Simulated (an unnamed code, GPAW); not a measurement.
# Cost against accuracy in the optics of BeI2 (model structure), part 2 of 2

Aim: to see which settings the spectrum of BeI2 (model structure) depends on, and what each costs. The structure is a model built here, which may or may not match a known phase. The cell is first relaxed with the unnamed code.

GPAW 26.7.0; DFT, PBE, plane-wave PAW (GPAW data sets), scalar-relativistic, RPA, optical limit.

So far. Step 3 (Ground state): There is a gap, 2.61 eV on this mesh (points off the mesh can give less), so no carriers' term is needed. Step 7 (Fewer bands): The static polarisability goes from 2.37 to 2.06 Å.

**8. Broadening, 0.3 eV**

The broadening is typed; it stands in for lifetimes and for the finite mesh, and it sets peak heights.

File df.py:

```python
from gpaw.response.df import DielectricFunction

df = DielectricFunction('full.gpw', frequencies={'type': 'nonlinear', 'domega0': 0.03, 'omega2': 8},
                        ecut=80,
                        eta=0.3,
                        nbands=21,
                        truncation='2D',
                        txt='df.txt')
for direction in ['x']:
    df.get_polarizability(xc='RPA', direction=direction, filename=f'df_{direction}.csv')
```

Started as:

```sh
$ OMP_NUM_THREADS=1 python df.py
```

Log:

```text
Using integrator: PointIntegrator
NonLinearFrequencyDescriptor(from 0.000 to 23.742 eV, 356 points)
Nonperiodic BCs:  [False False  True]
Using integrator: PointIntegrator
NonLinearFrequencyDescriptor(from 0.000 to 23.742 eV, 356 points)
Nonperiodic BCs:  [False False  True]

Calculating chi0 body with:
    Ground state adapter containing:
    Number of spins: 1
    Number of kpoints: 256
    Number of irreducible kpoints: 73
    Number of completely occupied states: 8
    Number of partially occupied states: 8

    Linear response parametrization:
    q_c: [0.0, 0.0, 0.0]
[...]
Calculating chi0 optical extensions with:
    Ground state adapter containing:
    Number of spins: 1
    Number of kpoints: 256
    Number of irreducible kpoints: 73
    Number of completely occupied states: 8
    Number of partially occupied states: 8

    Linear response parametrization:
    Number of frequency points: 356
    Planewave cutoff: 80.0
    Number of bands: 21
    Number of planewaves: 395
    Broadening (eta): 0.3
Integrating chi0 head and wings.

Symmetries of q_c:
    Direct symmetries (Uq -> q): 2
    Indirect symmetries (TUq -> q): 2
In total 4 allowed symmetries.

73 groups of equivalent kpoints. 71.484375% reduction.

Integral kind: spectral function wings
```

Numbers from this step:

* static polarisability along x: 2.362 Å

The absorbance of the free sheet has structure finer than the step of the table below, so its rows give means over 0.1 eV, whole bins alone (the curve runs from 0 to 5.42 eV). Peaks (eV: height): base run 4.93: 18.3.

The runs together. The absorbance of the free sheet by photon energy; means over each step:

```
photon energy (eV)  base run (%)  broadening, 0.3 eV (%)
               0.2        3.8e-4                 0.00113
               0.3        8.4e-4                 0.00251
               0.4       0.00150                 0.00446
               0.5       0.00234                 0.00699
               0.6       0.00340                  0.0101
               0.7       0.00468                  0.0139
               0.8       0.00619                  0.0184
               0.9       0.00793                  0.0236
               1.0       0.00994                  0.0296
               1.1        0.0122                  0.0364
               1.2        0.0148                  0.0442
               1.3        0.0178                  0.0529
               1.4        0.0212                  0.0629
               1.5        0.0250                  0.0741
               1.6        0.0292                  0.0867
               1.7        0.0340                   0.101
               1.8        0.0395                   0.117
               1.9        0.0456                   0.135
               2.0        0.0528                   0.156
               2.1        0.0609                   0.180
               2.2        0.0702                   0.207
               2.3        0.0813                   0.238
               2.4        0.0945                   0.276
               2.5         0.110                   0.319
               2.6         0.130                   0.373
               2.7         0.155                   0.437
               2.8         0.192                   0.519
               2.9         0.252                   0.622
               3.0         0.361                   0.751
               3.1         0.530                   0.912
               3.2         0.708                    1.10
               3.3         0.958                    1.31
               3.4          1.13                    1.55
               3.5          1.44                    1.81
               3.6          1.69                    2.12
               3.7          1.89                    2.44
               3.8          2.27                    2.80
               3.9          2.55                    3.24
               4.0          2.73                    3.76
               4.1          3.52                    4.40
               4.2          4.65                    5.19
               4.3          5.76                    6.09
               4.4          6.63                    7.07
               4.5          8.10                    8.16
               4.6          9.85                    9.36
               4.7          11.2                    10.6
               4.8          14.0                    11.9
               4.9          17.2                    13.0
               5.0          16.8                    13.6
               5.1          15.1                    13.9
               5.2          15.4                    14.1
               5.3          15.3                    14.4
```

The static polarisability goes from 2.37 to 2.36 Å.

**9. Result**

Missteps, static runs and runs along another axis are left out of this table.

Results by setting:

```
no.                       run  static polarisability along x (Å)
  1  dielectric function, RPA                              2.368
  2               fewer bands                              2.056
  3        broadening, 0.3 eV                              2.362
```

**10. Summary of results**

* static polarisability along x: 2.37 Å
* strongest absorbance peak: 4.94 eV
* peak absorbance: 18.3 %

The static polarisability moves most in “fewer bands” (-13 %). It changes by under 1 % in “broadening, 0.3 eV”. In the base run the highest peak of the absorbance is 18.3 % of normally incident light, at 4.94 eV (E ∥ x, up to 5 eV). Across the runs of step 9 the static polarisability along x runs from 2.06 Å (fewer bands) to 2.37 Å (dielectric function, RPA). Excitons and phonon-assisted transitions are missing; PBE gaps are as a rule too small, which pulls the onset down and the polarisability up. Spin-orbit coupling is left out although heavy atoms are present. The sum runs over mesh points, so small or evenly spaced maxima can still be ripples of the mesh. The curves end at 5 eV, about where the summed bands run out. GPAW gives the polarisability directly, with the Coulomb interaction cut off across the sheet. The mesh misses the corner K of the hexagonal zone, so gaps read from it can be too wide where band edges lie there.

[Machine, clock and banner lines and Python warnings are left out of the logs.]

[Logs are printed without paths, hosts, clocks, repeated set-up lines and the standing remarks that a program may print on its own settings, such as how far it seeks lower states.]

[Hosts, paths, dates, database ids (printed as entryN), source tags and the programs' standing remarks are cut or masked in the printed files.]
